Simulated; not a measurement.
# Charge state −2 of V_Si in SiC (F-43m)

Wanted: the geometry of V_Si at charge −2 in SiC (F-43m), and the states that it brings. We take a cell of 64 host atoms with 1 Si taken out.

Method: plane-wave PAW DFT, r2SCAN; relaxation and single points of a defect supercell at fixed charge in a uniform background.

## (1) The structure

The cell holds 63 atoms: 31 Si and 32 C. Its edges and angles: a = 8.713 Å, b = 8.713 Å, c = 8.713 Å, α = 90.0°, β = 90.0°, γ = 90.0°. It derives from SiC (space group F-43m). Nearest the centre at fractional (0.500, 0.500, 0.500): C31 at 1.89 Å, C46 at 1.89 Å, C53 at 1.89 Å, C8 at 1.89 Å, Si27 at 3.08 Å, Si28 at 3.08 Å, Si19 at 3.08 Å, Si12 at 3.08 Å. The cell carries charge −2.

Coordinates:

```xyz
63
Lattice="8.7132 0.0000 0.0000 0.0000 0.0000 -8.7132 0.0000 8.7132 0.0000" Properties=species:S:1:pos:R:3 pbc="T T T"
Si    0.0000    0.0000    0.0000
Si    0.0000    2.1783   -2.1783
Si    2.1783    2.1783    0.0000
Si    2.1783    0.0000   -2.1783
C     1.0891    3.2674   -1.0891
C     1.0891    1.0891   -3.2674
C     3.2674    1.0891   -1.0891
C     3.2674    3.2674   -3.2674
Si    0.0000    4.3566    0.0000
Si    0.0000    6.5349   -2.1783
Si    2.1783    6.5349    0.0000
Si    2.1783    4.3566   -2.1783
C     1.0891    7.6240   -1.0891
C     1.0891    5.4457   -3.2674
C     3.2674    5.4457   -1.0891
C     3.2674    7.6240   -3.2674
Si    0.0000    0.0000   -4.3566
Si    0.0000    2.1783   -6.5349
Si    2.1783    2.1783   -4.3566
Si    2.1783    0.0000   -6.5349
C     1.0891    3.2674   -5.4457
C     1.0891    1.0891   -7.6240
C     3.2674    1.0891   -5.4457
C     3.2674    3.2674   -7.6240
Si    0.0000    4.3566   -4.3566
Si    0.0000    6.5349   -6.5349
Si    2.1783    6.5349   -4.3566
Si    2.1783    4.3566   -6.5349
C     1.0891    7.6240   -5.4457
C     1.0891    5.4457   -7.6240
C     3.2674    5.4457   -5.4457
C     3.2674    7.6240   -7.6240
Si    4.3566    0.0000    0.0000
Si    4.3566    2.1783   -2.1783
Si    6.5349    2.1783    0.0000
Si    6.5349    0.0000   -2.1783
C     5.4457    3.2674   -1.0891
C     5.4457    1.0891   -3.2674
C     7.6240    1.0891   -1.0891
C     7.6240    3.2674   -3.2674
Si    4.3566    4.3566    0.0000
Si    4.3566    6.5349   -2.1783
Si    6.5349    6.5349    0.0000
Si    6.5349    4.3566   -2.1783
C     5.4457    7.6240   -1.0891
C     5.4457    5.4457   -3.2674
C     7.6240    5.4457   -1.0891
C     7.6240    7.6240   -3.2674
Si    4.3566    0.0000   -4.3566
Si    4.3566    2.1783   -6.5349
Si    6.5349    2.1783   -4.3566
Si    6.5349    0.0000   -6.5349
C     5.4457    3.2674   -5.4457
C     5.4457    1.0891   -7.6240
C     7.6240    1.0891   -5.4457
C     7.6240    3.2674   -7.6240
Si    4.3566    6.5349   -6.5349
Si    6.5349    6.5349   -4.3566
Si    6.5349    4.3566   -6.5349
C     5.4457    7.6240   -5.4457
C     5.4457    5.4457   -7.6240
C     7.6240    5.4457   -5.4457
C     7.6240    7.6240   -7.6240
```

The host's dielectric constants go in as inputs: 7.06 for the electrons alone, 10.43 with the ions, computed on the host (DFPT, PBEsol, on the r2SCAN cell), and a cell off the functional's own equilibrium shifts the ionic part.

The cell's shortest repeat is 8.7 Å.

Spin is on, and the cell's moment is fixed at 2 μB.

## (2) Geometry, r2SCAN

Each atom starts 0.05 Å or so off its site in a random direction: a symmetric start keeps its symmetry, and would miss off-centre moves and Jahn–Teller distortions. Forces are taken at one point at (¼, ¼, ¼). The cell holds 2 electrons more than the neutral one, with a uniform background that keeps it neutral on the whole. The moment is locked at 2 μB to get this spin state; other moments, where tried, are runs of their own.

Input file qm2_M2.relax/input.yaml:

```yaml
crystal:
  lattice:
    - [4.35659249, 0.0, 0.0]
    - [0.0, 0.0, -4.35659249]
    - [0.0, 4.35659249, 0.0]
  atoms:
    - { symbol: Si, position: [0.0, 0.0, 0.0] }
    - { symbol: Si, position: [0.0, 0.5, 0.5] }
    - { symbol: Si, position: [0.5, 0.0, 0.5] }
    - { symbol: Si, position: [0.5, 0.5, 0.0] }
    - { symbol: C, position: [0.25, 0.25, 0.75] }
    - { symbol: C, position: [0.25, 0.75, 0.25] }
    - { symbol: C, position: [0.75, 0.25, 0.25] }
    - { symbol: C, position: [0.75, 0.75, 0.75] }
  supercell: [2, 2, 2]
  defects: [{ vacancy: 56 }]
total_charge: -2
basis:
  ecutwfc: 500
  xc_grid: 2
hamiltonian:
  xc: r2scan
  pseudopotentials: { kind: paw, paw: { folder: soft_1 } }
kpoints:
  mp_grid: { grid: [1, 1, 1], shift: [0.25, 0.25, 0.25] }
magnetization:
  spin_polarized: true
  initial_magnetization: 2
  spin_locking: { lock_magnetization: hard }
scf:
  occupations: { method: fixed }
  max_iter: 100
output:
  forces: true
  charged_corrections: { epsilon: 7.06, static_epsilon: 10.43 }
relax:
  f_tol: 0.02
  max_steps: 80
  random_displacement: { amplitude: 0.05, seed: 5000 }
checkpoint:
  write: "../qm2_M2.relax.run"
  compress: false
  write_wavefunctions: true
  write_every: 100000
```

Command:

```bash
$ dft run input.yaml --threads 8 --pin off --max-ram 15073MiB --backend cpu --events-out ev --progress --plain --runs-dir out
```

Numbers of over 12 decimals in the logs are rounded to 6 here.

The program printed:

```text
[... repeated set-up lines and file paths are left out, and long positions are rounded to six places ...]
Warning: This run holds its total moment fixed (magnetization.spin_locking.lock_magnetization: hard) and mixes its density by anderson or broyden (scf.mixing.algorithm, typed or taken by auto). [...]
Engine: dft, aarch64-unknown-linux-gnu
Pseudopotentials: kind: paw
Pseudopotential: Si, paw, valence charge 4, recommended cutoff 500 eV (meta_gga), soft_1/Si.paw
Pseudopotential: C, paw, valence charge 4, recommended cutoff 500 eV (meta_gga), soft_1/C.paw
Functional definition: r2SCAN
  parameter k0 = 0.174
  parameter k1 = 0.065
  parameter a1 = 4.9479
  exchange = r2scan_x(k0 = k0, k1 = k1, a1 = a1)
  correlation = r2scan_c
Crystal: 63 atoms, lattice volume = 661.501 Å³
Basis set: ecut = 500 eV, 16831 PW (Γ), exchange–correlation on 128×128×128 points (8 copies of the dense FFT grid, shifted against one another)
Bands: 191, of which v1, the nominal top of the filled ones, is band 127 counted from 1 (126 counted from 0)
Symmetry: 1 space group operations
k-points: 1
Non-local potential: Si, projectors of the file, l = 0: 2, l = 1: 2, l = 2: 1
Non-local potential: C, projectors of the file, l = 0: 2, l = 1: 2, l = 2: 1
PAW form: soft (Blöchl's): semilocal exchange-correlation on the pseudo side does not see the compensation charge
PAW frozen core: Si, regenerated for the run's functional (the file was generated under x = pbe(κ = 0.804, μ = 0.219515), c = pbe(β = 0.066725))
PAW frozen core: C, regenerated for the run's functional (the file was generated under x = pbe(κ = 0.804, μ = 0.219515), c = pbe(β = 0.066725))
PAW one-centre angular grid: Si, 302 points (default); XC on 160 Gauss nodes
PAW one-centre angular grid: C, 302 points (default); XC on 219 of its mesh's 2255 points in the sphere
Initial density: superposition of atomic densities (chi_scale 0.1, normalization cell)
Starting moments: Σ|m| = 2 μB on 63 of 63 sites
Initial wavefunctions: pseudopotential atomic-orbital guess
Functional: x = r2scan, c = r2scan; τ floored in thin density (d = 2e-4 eV/Å³)
SCF iter   1: F=—  HF=-27891.573759 eV  |F-HF|=—  |Δ(HF+E_count)|=         —  Δρ=7.06e-2 (↑7.06e-2 ↓6.96e-2)  dr2=1.62e2  dr2_τ=4.31e0  dr2_m=4.47e-1  M=2.000 μB ∫|m|=2.019 μB  β_m=1.20  ethr=3.10e-3  ⟨swp⟩=5.0  Hψ=1328  notcnv=0  defer=120
preconditioner: auto → Resta (q_TF=auto, 2.326 Å⁻¹)  ε∞=3.9  [insulator: Δε(μ)=0.212 eV  Ē_g=13.485 eV  n_scr=146 (ndim 8)  ℏωp=23.0 eV  f_vac=0.000  ε∞_Penn≈3.9]
spin=Collinear: Resta preconditioning applied to the charge; magnetization (m = ρ↑ − ρ↓) channel mixes plain (no charge-response kernel on spin).
SCF iter   2: F=—  HF=-27861.366181 eV  |F-HF|=—  |Δ(HF+E_count)|=    3.02e1  Δρ=4.11e-2 (↑4.09e-2 ↓4.11e-2)  dr2=5.34e1  dr2_τ=2.12e-1  dr2_m=8.55e-3  M=2.000 μB ∫|m|=2.256 μB  β_m=1.20  ethr=3.10e-3  ⟨swp⟩=3.5  Hψ=667  notcnv=0  defer=123  κ⁻¹=1.0e0(r=1)
SCF iter   3: F=—  HF=-27851.655620 eV  |F-HF|=—  |Δ(HF+E_count)|=    9.71e0  Δρ=1.59e-2 (↑1.59e-2 ↓1.56e-2)  dr2=4.50e0  dr2_τ=2.14e-2  dr2_m=9.86e-3  M=2.000 μB ∫|m|=2.397 μB  β_m=1.20  ethr=3.10e-3  ⟨swp⟩=3.0  Hψ=603  notcnv=0  defer=123  κ⁻¹=6.3e-2(r=2)
SCF iter   4: F=—  HF=-27852.136855 eV  |F-HF|=—  |Δ(HF+E_count)|=   4.81e-1  Δρ=1.04e-2 (↑1.03e-2 ↓1.04e-2)  dr2=1.64e0  dr2_τ=8.77e-3  dr2_m=6.08e-4  M=2.000 μB ∫|m|=2.372 μB  β_m=1.20  ethr=1.77e-3  ⟨swp⟩=2.0  Hψ=448  notcnv=0  defer=123  κ⁻¹=4.6e-3(r=3)
SCF iter   5: F=—  HF=-27852.405585 eV  |F-HF|=—  |Δ(HF+E_count)|=   2.69e-1  Δρ=2.14e-3 (↑2.14e-3 ↓2.00e-3)  dr2=9.19e-2  dr2_τ=7.68e-4  dr2_m=2.14e-3  M=2.000 μB ∫|m|=2.333 μB  β_m=1.20  ethr=6.46e-4  ⟨swp⟩=3.0  Hψ=496  notcnv=0  defer=123  κ⁻¹=3.2e-4(r=4)
SCF iter   6: F=—  HF=-27852.416361 eV  |F-HF|=—  |Δ(HF+E_count)|=   1.08e-2  Δρ=8.42e-4 (↑8.13e-4 ↓8.42e-4)  dr2=1.67e-2  dr2_τ=1.53e-4  dr2_m=1.58e-4  M=2.000 μB ∫|m|=2.337 μB  β_m=1.20  ethr=3.62e-5  ⟨swp⟩=3.0  Hψ=628  notcnv=0  defer=124  κ⁻¹=1.9e-4(r=5)
SCF iter   7: F=—  HF=-27852.419449 eV  |F-HF|=—  |Δ(HF+E_count)|=   3.09e-3  Δρ=4.78e-4 (↑4.58e-4 ↓4.78e-4)  dr2=3.30e-3  dr2_τ=3.10e-5  dr2_m=3.27e-5  M=2.000 μB ∫|m|=2.340 μB  β_m=1.20  ethr=6.59e-6  ⟨swp⟩=2.0  Hψ=465  notcnv=0  defer=124  κ⁻¹=3.3e-5(r=6)
SCF iter   8: F=—  HF=-27852.420655 eV  |F-HF|=—  |Δ(HF+E_count)|=   1.21e-3  Δρ=2.87e-4 (↑2.87e-4 ↓2.82e-4)  dr2=1.23e-3  dr2_τ=9.17e-6  dr2_m=1.10e-5  M=2.000 μB ∫|m|=2.338 μB  β_m=1.20  ethr=1.30e-6  ⟨swp⟩=2.0  Hψ=382  notcnv=0  defer=124  κ⁻¹=5.5e-6(r=7)
SCF iter   9: F=—  HF=-27852.421080 eV  |F-HF|=—  |Δ(HF+E_count)|=   4.25e-4  Δρ=1.31e-4 (↑1.28e-4 ↓1.31e-4)  dr2=2.98e-4  dr2_τ=1.89e-6  dr2_m=1.87e-6  M=2.000 μB ∫|m|=2.337 μB  β_m=1.20  ethr=4.83e-7  ⟨swp⟩=2.0  Hψ=465  notcnv=0  defer=124  κ⁻¹=1.8e-6(r=8)
SCF iter  10: F=—  HF=-27852.421212 eV  |F-HF|=—  |Δ(HF+E_count)|=   1.32e-4  Δρ=4.79e-5 (↑3.97e-5 ↓4.79e-5)  dr2=3.52e-5  dr2_τ=4.10e-7  dr2_m=2.52e-6  M=2.000 μB ∫|m|=2.336 μB  β_m=1.20  ethr=1.17e-7  ⟨swp⟩=2.0  Hψ=491  notcnv=0  defer=124  κ⁻¹=5.4e-7(r=8)
SCF iter  11: F=—  HF=-27852.421226 eV  |F-HF|=—  |Δ(HF+E_count)|=   1.35e-5  Δρ=2.39e-5 (↑2.01e-5 ↓2.39e-5)  dr2=1.13e-5  dr2_τ=6.57e-8  dr2_m=3.58e-7  M=2.000 μB ∫|m|=2.336 μB  β_m=1.20  ethr=3.94e-9  ⟨swp⟩=4.5  Hψ=1097  notcnv=0  κ⁻¹=2.5e-6(r=8)
SCF iter  12: F=-27852.421226 eV  HF=-27852.421227 eV  |F-HF|=4.40e-7  |Δ(HF+E_count)|=   9.58e-7  Δρ=1.10e-5 (↑1.02e-5 ↓1.10e-5)  dr2=2.21e-6  dr2_τ=1.35e-8  dr2_m=4.50e-8  M=2.000 μB ∫|m|=2.336 μB  ethr=3.94e-9  ⟨swp⟩=4.5  Hψ=1011  notcnv=0
SCF 1 converged in 12 iterations: F = -27852.421226 eV  dr2 = 2.21e-6
  greatest PAW one-centre occupation: 0.699 electrons in one spin orbital (limit 2), on the C atom at site 52 (counted from 0), in its partial waves of l = 0
relax step   1: F+E_penalty+E_count = -27852.42122634 eV  Δ(F+E_penalty+E_count) = +0.000e0 eV  max|allowed force component| = 2.698e0 eV/Å  Δτ_max = 0.0000 Å  (12 SCF iters, dr2 threshold 1.00e-5 eV, accepted)
[... the SCF cycles and remarks between the steps are left out from here to the last step ...]
relax step   2: F+E_penalty+E_count = -27855.02038307 eV  Δ(F+E_penalty+E_count) = -2.599e0 eV  max|allowed force component| = 1.459e0 eV/Å  Δτ_max = 0.1636 Å  (8 SCF iters, dr2 threshold 1.00e-4 eV, accepted)
relax step   3: F+E_penalty+E_count = -27855.22114583 eV  Δ(F+E_penalty+E_count) = -2.008e-1 eV  max|allowed force component| = 2.911e0 eV/Å  Δτ_max = 0.1455 Å  (7 SCF iters, dr2 threshold 1.00e-4 eV, accepted)
relax step   4: F+E_penalty+E_count = -27855.71823339 eV  Δ(F+E_penalty+E_count) = -4.971e-1 eV  max|allowed force component| = 4.908e-1 eV/Å  Δτ_max = 0.1074 Å  (7 SCF iters, dr2 threshold 1.00e-4 eV, accepted)
relax step   5: F+E_penalty+E_count = -27855.73530028 eV  Δ(F+E_penalty+E_count) = -1.707e-2 eV  max|allowed force component| = 7.020e-2 eV/Å  Δτ_max = 0.0262 Å  (6 SCF iters, dr2 threshold 1.51e-5 eV, accepted)
relax step   6: F+E_penalty+E_count = -27855.73635978 eV  Δ(F+E_penalty+E_count) = -1.060e-3 eV  max|allowed force component| = 2.171e-2 eV/Å  Δτ_max = 0.0051 Å  (8 SCF iters, accepted)
SCF iter   1: F=—  HF=-27855.736088 eV  |F-HF|=—  |Δ(HF+E_count)|=         —  Δρ=4.67e-5 (↑4.38e-5 ↓4.67e-5)  dr2=4.66e-5  dr2_τ=9.39e-6  dr2_m=1.90e-6  M=2.000 μB ∫|m|=2.325 μB  β_m=1.20  ethr=1.96e-7  ⟨swp⟩=5.0  Hψ=739  notcnv=0  defer=124
SCF iter   2: F=—  HF=-27855.736448 eV  |F-HF|=—  |Δ(HF+E_count)|=   3.61e-4  Δρ=2.92e-5 (↑2.92e-5 ↓2.89e-5)  dr2=2.19e-5  dr2_τ=3.70e-8  dr2_m=6.07e-8  M=2.000 μB ∫|m|=2.325 μB  β_m=1.20  ethr=1.83e-8  ⟨swp⟩=2.0  Hψ=599  notcnv=0  defer=121  κ⁻¹=1.0e0(r=1)
SCF iter   3: F=—  HF=-27855.736444 eV  |F-HF|=—  |Δ(HF+E_count)|=   4.51e-6  Δρ=1.46e-5 (↑1.46e-5 ↓1.45e-5)  dr2=5.39e-6  dr2_τ=1.11e-8  dr2_m=1.42e-8  M=2.000 μB ∫|m|=2.325 μB  β_m=1.20  ethr=8.61e-9  ⟨swp⟩=2.0  Hψ=460  notcnv=0  defer=121  κ⁻¹=2.1e-1(r=2)
SCF iter   4: F=—  HF=-27855.736443 eV  |F-HF|=—  |Δ(HF+E_count)|=   8.96e-7  Δρ=5.30e-6 (↑5.30e-6 ↓5.25e-6)  dr2=7.69e-7  dr2_τ=2.85e-9  dr2_m=7.02e-9  M=2.000 μB ∫|m|=2.325 μB  β_m=1.20  ethr=2.12e-9  ⟨swp⟩=2.0  Hψ=466  notcnv=0  defer=121  κ⁻¹=1.3e-2(r=3)
SCF iter   5: F=—  HF=-27855.736443 eV  |F-HF|=—  |Δ(HF+E_count)|=   2.69e-8  Δρ=2.39e-6 (↑2.31e-6 ↓2.39e-6)  dr2=1.13e-7  dr2_τ=7.38e-10  dr2_m=2.48e-9  M=2.000 μB ∫|m|=2.325 μB  β_m=1.20  ethr=3.03e-10  ⟨swp⟩=2.0  Hψ=472  notcnv=0  defer=121  κ⁻¹=3.3e-3(r=4)
SCF iter   6: F=-27855.736443 eV  HF=-27855.736443 eV  |F-HF|=9.30e-9  |Δ(HF+E_count)|=   4.01e-8  Δρ=1.49e-6 (↑1.32e-6 ↓1.49e-6)  dr2=3.74e-8  dr2_τ=2.51e-10  dr2_m=8.01e-10  M=2.000 μB ∫|m|=2.325 μB  ethr=3.94e-11  ⟨swp⟩=4.0  Hψ=913  notcnv=0
SCF 7 converged in 6 iterations: F = -27855.736443 eV  dr2 = 3.74e-8
relax step   7: F+E_penalty+E_count = -27855.73644305 eV  Δ(F+E_penalty+E_count) = -8.327e-5 eV  max|allowed force component| = 2.507e-3 eV/Å  Δτ_max = 0.0011 Å  (6 SCF iters, accepted)
NSCF: frozen V_eff on 1 k-points
the band table was solved once a step of the walk had ended and its energy, with any forces and stress, was formed, with the checks that follow a solve (2203 applications of the Hamiltonian). They found nothing against the state; [...]
iter 1 solved again at ethr=1.47e-11 eV; its pass at ethr=3.10e-3 eV (dr2=3.74e-8 eV) is discarded
SCF iter   1: F=—  HF=-27855.736443 eV  |F-HF|=—  |Δ(HF+E_count)|=         —  Δρ=1.49e-6 (↑1.32e-6 ↓1.49e-6)  dr2=3.74e-8  dr2_τ=2.51e-10  dr2_m=7.99e-10  M=2.000 μB ∫|m|=2.325 μB  β_m=1.20  ethr=1.47e-11  ⟨swp⟩=1.0  Hψ=1062  notcnv=0
SCF iter   2: F=-27855.736443 eV  HF=-27855.736443 eV  |F-HF|=4.26e-9  |Δ(HF+E_count)|=   7.77e-9  Δρ=1.07e-6 (↑9.94e-7 ↓1.07e-6)  dr2=2.32e-8  dr2_τ=1.00e-10  dr2_m=1.24e-10  M=2.000 μB ∫|m|=2.325 μB  ethr=1.47e-11  ⟨swp⟩=3.0  Hψ=839  notcnv=0
SCF 8 converged in 2 iterations: F = -27855.736443 eV  dr2 = 2.32e-8
NSCF: frozen V_eff on 1 k-points
the band table was solved once a step of the walk had ended and its energy, with any forces and stress, was formed, with the checks that follow a solve (1372 applications of the Hamiltonian). They found nothing against the state; [...]
SCF converged after 2 iterations
Stability not checked: this state was not tested for a lower state beside it, because the mixer in use, unlike msr1, does not test its closes by its own steps (another_mixer; see scf.mixing.algorithm and scf.lower_state_search)
Magnetization: 2.0000 μB (128.0000 up, 126.0000 down)
Absolute magnetization: 2.3307 μB (∫|ρ↑−ρ↓|, with the PAW one-centre terms)
Spin contamination: 0.0281 ħ² per cell (⟨S²⟩ above its minimum at these occupations)
Per-site moments (μB) at R_I (Å): [(2.951043537303103e-6, 0.777753), (-0.000516949, 0.776946), (-0.000517056, 0.776968), [... 60 left out ...]
Free energy (F): -27855.736443 eV
Harris-Foulkes:  -27855.736443 eV  (|F-HF|=4.26e-9)
Internal energy: -27855.736443 eV  (E = F + TS)
E sigma→0 (E₀):  -27855.736443 eV
Fermi energy:    10.178665 (↑ 9.996041, ↓ 10.178665) eV
--- Per-component energies (eV) ---
  E_band       = 738.456927
  E_kinetic    = 4263.646188
  E_local      = -3242.247370  (includes V_loc(G=0)·N_el)
  E_nonlocal   = 1396.383291
  E_hartree    = 1094.233020
  E_xc         = -3210.042785
  E_vxc        = -3742.151855  (∫ρ·V_xc dr)
  E_paw        = -19320.906864  (= ΣΔE_a)
  E_vpaw       = -300.314043  (= ΣTr[D̂ρ^β])
  E_aug_tail   = 0.000452  (compensation charges beyond the density's cutoff)
  E_vtau       = 174.675020  (kinetic-family band-sum trace: ∫τ·v_τ [+ j·A + Jᵃ·Aᵃ] dr)
  E_ewald      = -8833.640186
  E_core_change = -3.162190  (= ΣΔE_core)
  E_smearing   = -0.000000  (= −TS)
  E_closure    = -0.000000  (closes the sum)
  E_deformation_potential = -35.396541  (in the stress; not in F)
  Σ components = -27855.736443   (vs F -27855.736443, Δ=0.00e0)
--- Forces (eV/Å), atoms counted from 1 ---
  atom   1  Si     0.00071101     0.00021427     0.00076530
  atom   2  Si    -0.00041291    -0.00007140    -0.00047387
  [... 5 atoms left out ...]
  atom   8  C     -0.00230667    -0.00147108    -0.00074916
  [... 3 atoms left out ...]
  atom  12  Si     0.00170940     0.00048691    -0.00024708
  [... 6 atoms left out ...]
  atom  19  Si     0.00192973     0.00200988     0.00144548
  [... 7 atoms left out ...]
  atom  27  Si    -0.00040747     0.00154390     0.00018545
  atom  28  Si    -0.00070494    -0.00063675    -0.00095347
  [... 2 atoms left out ...]
  atom  31  C      0.00074460     0.00056976    -0.00046831
  [... 12 atoms left out ...]
  atom  44  Si     0.00041427     0.00004330    -0.00031077
  [... 1 atom left out ...]
  atom  46  C      0.00069615     0.00038958     0.00016690
  [... 3 atoms left out ...]
  atom  50  Si     0.00030921    -0.00154867    -0.00159010
  [... 2 atoms left out ...]
  atom  53  C     -0.00008988    -0.00022681     0.00002298
  [... 10 atoms left out ...]
  max |Σ_I F_I| component: 9.76e-4 eV/Å
--- Charged-cell corrections in eV (Makov–Payne, q = -2.000 e, ε = 10.430) ---
  F (periodic)     = -27855.736443  (uncorrected; the corrections below are reported, never added to it)
  E_corr1          = +0.899136  (monopole, q²α_M/2εL)
  F Makov-Payne    = -27854.837307  (F + E_corr1; no measured alignment; for a localised charge, not one spread in a band: unchecked)
  no potential alignment in this run, which stands beside a crystal: run the host's input off dft write-host-input, and read the two finished runs by dft place-levels (neither reads a slab, a wire or a sheet, whose cell leaves a vacuum)
--- Band table (eV) ---
  k-point 0 ↑: bands = ["-6.8781", "-6.0983", "-6.0982", "-5.9369", [... 183 left out ...] "17.7139", "17.7683", "17.7702", "17.7703"]
  k-point 0 ↓: bands = ["-6.8497", "-6.0606", "-6.0606", "-5.9145", [... 183 left out ...] "17.7368", "17.7756", "17.8157", "17.8158"]
--- Relaxed structure (7 steps of the walk, 7 accepted, 0 SCFs on fresh bases) ---
  F+E_penalty+E_count = -27855.73644305 eV   max|allowed force component| = 2.507e-3 eV/Å
  atoms:
    - { symbol: Si, position: [-0.000208, -7.200812881321092e-5, -0.000169] }
    - { symbol: Si, position: [0.000840, 0.249907, 0.249815] }
    [... 5 atoms left out ...]
    - { symbol: C, position: [0.366419, 0.366545, 0.366455] }
    [... 3 atoms left out ...]
    - { symbol: Si, position: [0.253747, 0.253881, 0.494989] }
    [... 6 atoms left out ...]
    - { symbol: Si, position: [0.253747, 0.495091, 0.253783] }
    [... 7 atoms left out ...]
    - { symbol: Si, position: [0.251641, 0.499306, 0.747390] }
    - { symbol: Si, position: [0.251641, 0.747488, 0.499218] }
    [... 2 atoms left out ...]
    - { symbol: C, position: [0.364804, 0.636191, 0.636098] }
    [... 12 atoms left out ...]
    - { symbol: Si, position: [0.747361, 0.251766, 0.499213] }
    [... 1 atom left out ...]
    - { symbol: C, position: [0.636063, 0.364934, 0.636100] }
    [... 3 atoms left out ...]
    - { symbol: Si, position: [0.499176, 0.747481, 0.251686] }
    [... 2 atoms left out ...]
    - { symbol: C, position: [0.636063, 0.636190, 0.364846] }
    [... 10 atoms left out ...]
```

It took 2.3 min on 8 threads of Arm Neoverse N1, shared host; peak memory 2.1 GiB; 18 min of CPU time.

Relaxation path:

```tsv
step	energy less that of the first step (eV)	largest force component (eV/Å)
1	0.0000	2.6977
2	-2.5992	1.4588
3	-2.7999	2.9107
4	-3.2970	0.4908
5	-3.3141	0.0702
6	-3.3151	0.0217
7	-3.3152	0.0025
```

The atoms that moved most (Å, from the sites as typed, ahead of the random displacement, the mean shift of all atoms taken out):

```tsv
atom	dx	dy	dz	length
C46	0.099	0.099	0.086	0.165
C31	-0.086	0.099	-0.099	0.165
C53	0.099	-0.086	-0.099	0.164
C8	-0.072	-0.072	0.072	0.125
Si34	-0.041	0.035	-0.035	0.065
Si12	0.035	-0.041	-0.035	0.065
Si19	0.035	0.035	0.041	0.065
Si50	-0.004	0.017	0.020	0.027
```

The largest force component ends at 0.0025 eV/Å, within the tolerance of 0.02 eV/Å. The energy fell by 3.32 eV, counted from the randomly displaced start.

The atoms nearest to the centre after the run:

```tsv
atom	distance (Å)
C8	2.015
C46	2.049
C53	2.049
C31	2.050
Si34	3.034
Si12	3.034
Si19	3.034
Si44	3.053
Si42	3.054
Si51	3.054
Si27	3.054
Si50	3.055
Si28	3.055
Si58	3.066
Si59	3.067
Si57	3.067
```

(Part 1 of 2 ends here.)

[Logs are printed without paths, hosts, clocks, repeated set-up lines and the standing remarks that a program may print on its own settings, such as how far it seeks lower states.]

[Hosts, paths, dates, database ids (printed as entryN), source tags and the programs' standing remarks are cut or masked in the printed files.]

[A defect's name tells the site on which it was built; relaxed atoms can leave that site.]

[For some hosts the program warned that the k-mesh of the response run may be too coarse for force constants and the static dielectric constant; such warnings are not shown here.]
